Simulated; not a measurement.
## SrAl2S4 (Cccm): H_i (bond centre, by S), q = +1

Wanted: the geometry of H_i (bond centre, by S) at charge +1 in SrAl2S4 (Cccm), and the states that it brings. We take a cell of 56 host atoms with 1 H put in.

Main program and level: unnamed code; plane-wave PAW DFT, PBEsol; relaxation and single points of a defect supercell at fixed charge in a uniform background.

This is a report of a sequence of runs, with most program output left out.

## (1) The starting structure

The cell holds 57 atoms: 8 Sr, 16 Al, 32 S and 1 H. Cell: a = 14.695 Å, b = 11.978 Å, c = 11.937 Å, α = 75.8°, β = 52.2°, γ = 52.0°. It derives from SrAl2S4 (space group Cccm). Nearest the centre at fractional (0.352, 0.648, 0.484): H57 at 0.00 Å, Al13 at 1.10 Å, S26 at 1.14 Å, Al10 at 2.40 Å, S29 at 2.66 Å, S47 at 2.98 Å, S53 at 2.98 Å, S31 at 3.51 Å. The cell carries charge +1.

Known beforehand: the electronic dielectric constant, (5.15, 4.65, 4.64), and the static one, (9.32, 8.46, 7.92), from a response run on this crystal (DFPT, PBEsol) at that run's own cell.

The cell's shortest repeat is 11.8 Å.

## (2) Relaxation, PBEsol

Each atom starts 0.05 Å or so off its site in a random direction: a symmetric start keeps its symmetry, and would miss off-centre moves and Jahn–Teller distortions. Forces are taken at the zone centre alone. The cell holds 1 electron fewer than the neutral one, with a uniform background that keeps it neutral on the whole.

qp1.relax_smeared/input.yaml reads:

```yaml
crystal:
  lattice:
    - [0.0, 10.36681709, 10.41477452]
    - [5.91708563, 0.0, 10.41477452]
    - [5.91708563, 10.36681709, 0.0]
  atoms:
    - { symbol: Sr, position: [0.375, 0.875, 0.125] }
    - { symbol: Sr, position: [0.375, 0.875, 0.625] }
    - { symbol: Sr, position: [0.875, 0.375, 0.125] }
    - { symbol: Sr, position: [0.875, 0.375, 0.625] }
    - { symbol: Sr, position: [0.125, 0.625, 0.375] }
    - { symbol: Sr, position: [0.125, 0.625, 0.875] }
    - { symbol: Sr, position: [0.625, 0.125, 0.375] }
    - { symbol: Sr, position: [0.625, 0.125, 0.875] }
[... 44 atom lines left out ...]
    - { symbol: S, position: [0.41743096, 0.41743096, 0.33256904] }
    - { symbol: S, position: [0.41743096, 0.41743096, 0.83256904] }
    - { symbol: S, position: [0.91743096, 0.91743096, 0.33256904] }
    - { symbol: S, position: [0.91743096, 0.91743096, 0.83256904] }
  supercell: [1, 1, 1]
  defects:
    - { interstitial: { symbol: H, position: [0.351651, 0.648349, 0.484073] } }
total_charge: 1
basis:
  ecutwfc: 420
  xc_grid: 2
hamiltonian:
  xc: pbesol
kpoints:
  mp_grid: { grid: [1, 1, 1] }
scf:
  occupations: { method: fermi_dirac, width: 0.01 }
  max_iter: 60
output:
  forces: true
  charged_corrections: { epsilon: [5.15, 4.65, 4.64], static_epsilon: [9.32, 8.46, 7.92] }
relax:
  f_tol: 0.01
  max_steps: 80
  random_displacement: { amplitude: 0.05, seed: 6712 }
checkpoint:
  write: "../qp1.relax_smeared.run"
  compress: false
  write_wavefunctions: true
  write_every: 100000
```

Launch:

```sh
dft run input.yaml --threads 4 --pin off --max-ram 7536MiB --backend cpu --events-out ev --progress --plain --runs-dir out
```

Wall time 83 s (4 threads of Arm Neoverse V2, shared host); peak memory 1.4 GiB.

Step by step:

```csv
step,energy less that of the first step (eV),largest force component (eV/Å)
1,0.0000,17.1617
2,-4.1270,8.3587
3,-6.4187,3.2501
4,-7.2249,1.2542
5,-7.4398,0.8480
6,-7.5966,0.9065
7,-7.7254,0.5298
8,-7.7919,0.5413
9,-7.8706,0.8425
10,-7.9816,1.0226
11,-8.0718,0.9757
12,-8.1741,0.6839
13,-8.2551,0.4005
14,-8.2994,0.3621
15,-8.3455,0.3831
16,-8.3777,0.1596
17,-8.3868,0.1420
18,-8.3889,0.0269
19,-8.3885,0.0836
20,-8.3894,0.0166
21,-8.3896,0.0052
```

Relaxation step 19 was tried and not accepted.

The atoms that moved most (Å, from the sites as typed, ahead of the random displacement, the mean shift of all atoms taken out):

```csv
atom,dx,dy,dz,length
H57,0.474,1.630,0.709,1.839
S26,-0.127,-0.095,-0.310,0.348
Sr2,0.225,0.022,0.148,0.270
Al13,-0.133,-0.172,-0.043,0.221
S48,-0.042,-0.193,-0.041,0.201
Sr6,0.103,0.038,-0.124,0.166
S53,-0.092,-0.114,-0.031,0.150
Al10,0.047,-0.124,0.021,0.134
```

The largest force component ends at 0.0052 eV/Å, within the tolerance of 0.01 eV/Å. The energy fell by 8.39 eV, counted from the randomly displaced start.

Neighbours of H57 at the end:

```csv
atom,distance (Å)
S26,1.377
S48,2.662
Sr2,2.810
Al12,2.952
Al13,3.021
S31,3.090
S30,3.247
Al14,3.286
Al10,3.344
```

## (3) Single point

This run also reports how far each state near the gap is spread.

qp1.point/input.yaml reads:

```yaml
crystal:
  checkpoint: "../qp1.relax_smeared.run"
  host: checkpoint
total_charge: 1
basis:
  ecutwfc: 420
  xc_grid: 2
hamiltonian:
  xc: pbesol
kpoints:
  mp_grid: { grid: [1, 1, 1] }
scf:
  occupations: { method: fermi_dirac, width: 0.01 }
  max_iter: 60
output:
  forces: true
  eigenvalues: true
  charged_corrections:
    epsilon: [5.15, 4.65, 4.64]
    static_epsilon: [9.32, 8.46, 7.92]
    defect_position: [0.351651, 0.648349, 0.484073]
  eigenstates: { localisation: true }
  populations: true
  band_densities: [{ bands: [v1, v1] }, { bands: [c1, c1] }]
  write_density: true
  write_potential: true
  volumetric_format: npy
checkpoint:
  read: "../qp1.relax_smeared.run"
  write: "../qp1.point.run"
  compress: false
  write_wavefunctions: false
  write_every: 100000
```

Wall time 5 s (4 threads); peak memory 1.3 GiB.

From eigenstates.tsv, first k-point; energies on the run's zero. The participation number counts the atoms that a state is spread over, of 57; bands count from 0.

```csv
spin,band,energy (eV),occupation,participation,largest share on,share
both,154,4.217,2.00,40.2,S31,0.03
both,155,4.291,2.00,23.2,S27,0.08
both,156,4.322,2.00,25.8,S53,0.08
both,157,4.327,2.00,26.5,S55,0.08
both,158,4.442,2.00,19.1,S55,0.07
both,159,4.490,2.00,19.0,S39,0.07
both,160,7.911,0.00,11.3,H57,0.20
both,161,8.311,0.00,37.3,Sr6,0.07
both,162,8.370,0.00,33.4,Al13,0.08
both,163,8.482,0.00,38.7,Sr2,0.06
both,164,8.568,0.00,32.7,Al12,0.07
```

Under PBEsol at the zone centre alone, the highest filled state is spread over 19 of 57 atoms, and the lowest empty one, 3.42 eV above it, is spread over 11 of 57 atoms.

Löwdin populations of the atoms near the centre, and their excess over far atoms of the same element, which can also hold differences between inequivalent host sites (the log counts sites from 0):

```csv
atom,distance from the centre (Å),electrons,excess
S26,1.04,6.198,-0.369
Al13,1.31,2.458,0.011
H57,1.84,0.872,-
Al10,2.51,2.430,-0.017
S29,2.70,6.524,-0.043
S47,3.00,6.535,-0.032
S53,3.10,6.539,-0.028
S31,3.49,6.581,0.014
```

Smooth density of the highest filled band in the ac plane at fractional y = 0.648, through the centre, with atoms of Sr and Al and S and H within 0.45 Å of it.

Values in units of 1e-2 Å⁻³, 13 rows by 16 columns, each cell a mean:
```
0.0 0.0 0.0 0.0 0.0 0.0 0.0 0.0 0.0 0.0 0.0 0.0 0.1 0.9 0.6 0.0
0.0 0.1 0.0 0.0 0.0 0.0 0.0 0.0 0.0 0.0 0.0 0.0 0.0 0.0 0.1 0.0
0.3 0.1 0.0 0.0 0.0 0.0 0.0 0.0 0.0 0.0 0.0 0.0 0.0 0.0 0.0 0.0
0.5 0.4 0.1 0.0 0.0 0.0 0.0 0.0 0.0 0.0 0.0 0.0 0.3 0.3 0.1 0.4
1.9 0.6 0.1 0.0 0.0 0.0 0.0 0.0 0.0 0.0 0.0 0.0 0.6 3.7 0.9 0.3
0.4 0.7 0.1 0.0 0.0 0.0 0.0 0.0 0.0 0.0 0.0 0.0 1.0 2.3 2.8 0.3
0.0 0.1 0.1 0.0 0.0 0.0 0.0 0.0 0.0 0.0 0.0 0.0 0.3 2.4 0.8 0.2
0.0 0.0 0.0 0.0 0.0 0.0 0.0 0.0 0.0 0.0 0.0 0.0 0.0 0.3 0.4 0.0
0.1 0.1 0.0 0.0 0.0 0.0 0.0 0.0 0.0 0.0 0.0 0.0 0.0 0.0 0.0 0.0
0.4 0.2 0.0 0.0 0.0 0.0 0.0 0.0 0.0 0.0 0.0 0.0 0.1 0.0 0.0 0.1
1.1 0.3 0.1 0.0 0.0 0.0 0.0 0.0 0.0 0.0 0.0 0.0 0.7 1.4 0.2 0.5
1.1 0.7 0.0 0.0 0.0 0.0 0.0 0.0 0.0 0.0 0.0 0.1 0.6 3.4 2.2 0.1
0.1 0.3 0.1 0.0 0.0 0.0 0.0 0.0 0.0 0.0 0.0 0.0 0.8 2.5 1.2 0.3
```
Columns run along a (14.7 Å), rows up along c (11.9 Å). Atoms in or near the plane, at fractional coordinates: Sr at (0.12, 0.37), Sr at (0.11, 0.89), Al at (0.38, 0.36), Al at (0.38, 0.88), Al at (0.87, 0.37), Al at (0.87, 0.87), S at (0.32, 0.09), S at (0.31, 0.59), S at (0.84, 0.08), S at (0.84, 0.57), H at (0.42, 0.57).

Smooth density of the lowest empty band in the ac plane at fractional y = 0.648, through the centre, with atoms of Sr and Al and S and H within 0.45 Å of it.

Ten steps, logarithmic in the rise over the least value, from '0' (0.00 Å⁻³) to '9' (0.27 Å⁻³), each cell a mean:
```
00011000001110000000000000000000000000000
01000000000110011110000000000000000010000
00000000000011001111111000000000000011000
00001011100000000011111110000000011101100
00011200121000000000111111100000011222100
11001221022210000011001111100000001222200
23201233213442000013420111110000000011100
13320245542565123211443101100000000000000
02320135676577536653133310000000000000000
00120024678855628986421110000000000000000
00000013567764755998753100000000000000000
00000002345542674478765320000000000000000
00000000134431355325555432100000000000000
00000000012331144411344332110000000000000
00000000000010023420022322211000000000000
00000000000000001221001222211000000000000
00000000000000000110000111111100000000000
00000000000000000000000111111000000000000
00000000000000000000011100000000000000000
00000000000000000000010000000000000000000
00000000000001100000000000000000000000000
00000000000001220000000000000000000000000
00000000000000011000000000000000000000000
00000000000000000000000000000000000000000
```
Columns run along a (14.7 Å), rows up along c (11.9 Å). Atoms in or near the plane, at fractional coordinates: Sr at (0.12, 0.37), Sr at (0.11, 0.89), Al at (0.38, 0.36), Al at (0.38, 0.88), Al at (0.87, 0.37), Al at (0.87, 0.87), S at (0.32, 0.09), S at (0.31, 0.59), S at (0.84, 0.08), S at (0.84, 0.57), H at (0.42, 0.57).

Electrostatic potential energy in the ac plane at fractional y = 0.648, through the centre, with atoms of Sr and Al and S and H within 0.45 Å of it. With pseudopotentials it is smooth inside the atoms' cores, unlike the true potential.

Values in eV, 13 rows by 16 columns, each cell a mean:
```
-15 -26  -2   8  -1  -8   1   9  10  10  10   9  -2  -7   1   6
 -2 -30 -24   5   4  -7  -8   6  10  10  10  10   2  -6  -6   6
  6  -1 -11   3   8   3  -6   3   9  10  10  10   9  -1  -8   2
-16   2   7   5   5   8   8   1 -11   6  10  10   9   9   7   3
 -9 -10   8   5 -21 -11   4   7 -16  -8   9   9  -5 -11   8   9
  7   6   9   8 -12 -30 -21  -2   7   5   9   9  -2 -27 -13   8
 -1  -2   7   8   2  -7   0   5   9  10  10   8   2  -8  -9   6
 -9 -32 -12   7  -1 -10  -2   8   9  10  10   9  -3  -8  -2   7
  4 -21 -29   1   6  -6 -10   4  10  10  10  10   6  -6  -9   5
 -1   4  -3   3   8   7   0   2   1   9  10  10  10   6   0   2
-19  -4   8   8   2   4   9   6 -19  -4  10   9   3   5   9   6
  4   1   9   9  -8 -27   0   9   4  -1   8   9 -10 -25   0   9
  2   4   9   9   4 -18 -12   9   9   9  10   9   4 -20 -16   6
```
Columns run along a (14.7 Å; values clipped at the 3rd and 97th percentile), rows up along c (11.9 Å). Atoms in or near the plane, at fractional coordinates: Sr at (0.12, 0.37), Sr at (0.11, 0.89), Al at (0.38, 0.36), Al at (0.38, 0.88), Al at (0.87, 0.37), Al at (0.87, 0.87), S at (0.32, 0.09), S at (0.31, 0.59), S at (0.84, 0.08), S at (0.84, 0.57), H at (0.42, 0.57).

## (4) A run that was set up wrongly

The same state is set up once more, with less care.

qp1.try0/input.yaml reads:

```yaml
crystal:
  lattice:
    - [0.0, 10.36681709, 10.41477452]
    - [5.91708563, 0.0, 10.41477452]
    - [5.91708563, 10.36681709, 0.0]
  atoms:
    - { symbol: Sr, position: [0.37234461, 0.87886613, 0.12434151] }
    - { symbol: Sr, position: [0.36299685, 0.9006828, 0.63919417] }
[... 3 atom lines left out ...]
    - { symbol: Sr, position: [0.11105132, 0.62653283, 0.89269253] }
[... 3 atom lines left out ...]
    - { symbol: Al, position: [0.10857306, 0.89291793, 0.61802295] }
    - { symbol: Al, position: [0.62049713, 0.3797132, 0.11373355] }
[... 1 atom line left out ...]
    - { symbol: Al, position: [0.38116849, 0.61424317, 0.36389992] }
[... 12 atom lines left out ...]
    - { symbol: S, position: [0.31382038, 0.65596408, 0.59181732] }
[... 2 atom lines left out ...]
    - { symbol: S, position: [0.17352103, 0.82438045, 0.40832173] }
[... 1 atom line left out ...]
    - { symbol: S, position: [0.67366491, 0.32308831, 0.40893079] }
[... 9 atom lines left out ...]
    - { symbol: S, position: [0.41426347, 0.91712696, 0.33898624] }
[... 5 atom lines left out ...]
    - { symbol: S, position: [0.58161433, 0.58273956, 0.16476101] }
[... 2 atom lines left out ...]
    - { symbol: S, position: [0.07919443, 0.58686515, 0.66882417] }
[... 2 atom lines left out ...]
    - { symbol: S, position: [0.41716171, 0.41424864, 0.32191526] }
[... 3 atom lines left out ...]
    - { symbol: H, position: [0.42316664, 0.64437363, 0.56987417] }
  host:
    repeats: [1, 1, 1]
    atoms:
      - { symbol: Sr, position: [0.375, 0.875, 0.125] }
      - { symbol: Sr, position: [0.375, 0.875, 0.625] }
      # ... 54 more atoms of the perfect host
total_charge: 1
basis:
  ecutwfc: 420
  xc_grid: 2
hamiltonian:
  xc: pbesol
kpoints:
  mp_grid: { grid: [1, 1, 1] }
scf:
  occupations: { method: gaussian, width: 1.0 }
  max_iter: 60
output:
  forces: true
  eigenvalues: true
  charged_corrections:
    epsilon: [5.15, 4.65, 4.64]
    static_epsilon: [9.32, 8.46, 7.92]
    defect_position: [0.351651, 0.648349, 0.484073]
```

Run time: 9 s. Hardware: 4 threads; peak memory 1.4 GiB; 34 s of CPU time.

The run finished. A setting was moved off its sound value on purpose, so it serves as a test and not as the result.

The fault put into the input: a smearing of electronvolts.

What was changed: scf.occupations = {"method": "gaussian", "width": 1.0}.

Its energy stands 0.018 eV below that of the sound run, in free energy, which holds the smearing's entropy term.

From the caveats of place-levels on the PBEsol run of this state at the zone centre alone, each cut to its opening words:

- charge +1: it parts from the run at its places by a charge that spreads by about 2 Å along one vector (1.6 Å or more is wide), by the spins about the atoms, where the [...]
- charge +1: its only k-point is the zone centre, where a defect's energies can be off by tenths of an eV or more
- charge +1: its displacements don't fall off away from the defect: farther atoms stand 0.039 Å off the host's places

## (5) Summary of results

```
charge                                                                 : +1
total moment                                                           : none, the run has no spin polarisation
energy gained in the first finished relaxation of this state as set up : 8.39 eV, from the start as set up
largest displacement from the places given at the start                : 1.84 Å
neighbours of H57                                                      : S 1.38, S 2.66, Sr 2.81, Al 2.95, Al 3.02, S 3.09 Å
highest filled state at the first k-point                              : spread over 19 of 57 atoms
lowest empty state at the first k-point                                : 3.42 eV above it, spread over 11 of 57 atoms
```

What this shows: At charge +1 the cell relaxes by 8.39 eV from its start (a figure that depends in part on that start) in its first finished relaxation; after the last one (PBEsol) atoms stand up to 1.84 Å from the places given at the start; at the first k-point the highest filled state is spread over 19 of 57 atoms and the lowest empty one lies 3.42 eV above it. place-levels (PBEsol) holds charge +1 at 0 μB. The energy fell by 8.390 eV from the randomly displaced start; against the sites as typed, H57 ends farthest off, by 1.84 Å, once the mean shift is taken out. H57 ends 1.84 Å from where it was put, so the defect's name tells the start alone. Against a neutral run at the same places, place-levels reads the difference in charge as wide (1.95 Å where it is widest against the cell, wide from 1.60 Å); the carrier so read can be that of either run. What this leaves open: sampling at the zone centre alone can move energies of charged and open-shell states by tenths of an eV or more in cells of this size; PBEsol makes the gap too small and tends to spread out bound carriers.

[Logs are printed without paths, hosts, clocks, repeated set-up lines and the standing remarks that a program may print on its own settings, such as how far it seeks lower states.]

[Hosts, paths, dates, database ids (printed as entryN), source tags and the programs' standing remarks are cut or masked in the printed files.]

[A defect's name tells the site on which it was built; relaxed atoms can leave that site.]

[For some hosts the program warned that the k-mesh of the response run may be too coarse for force constants and the static dielectric constant; such warnings are not shown here.]
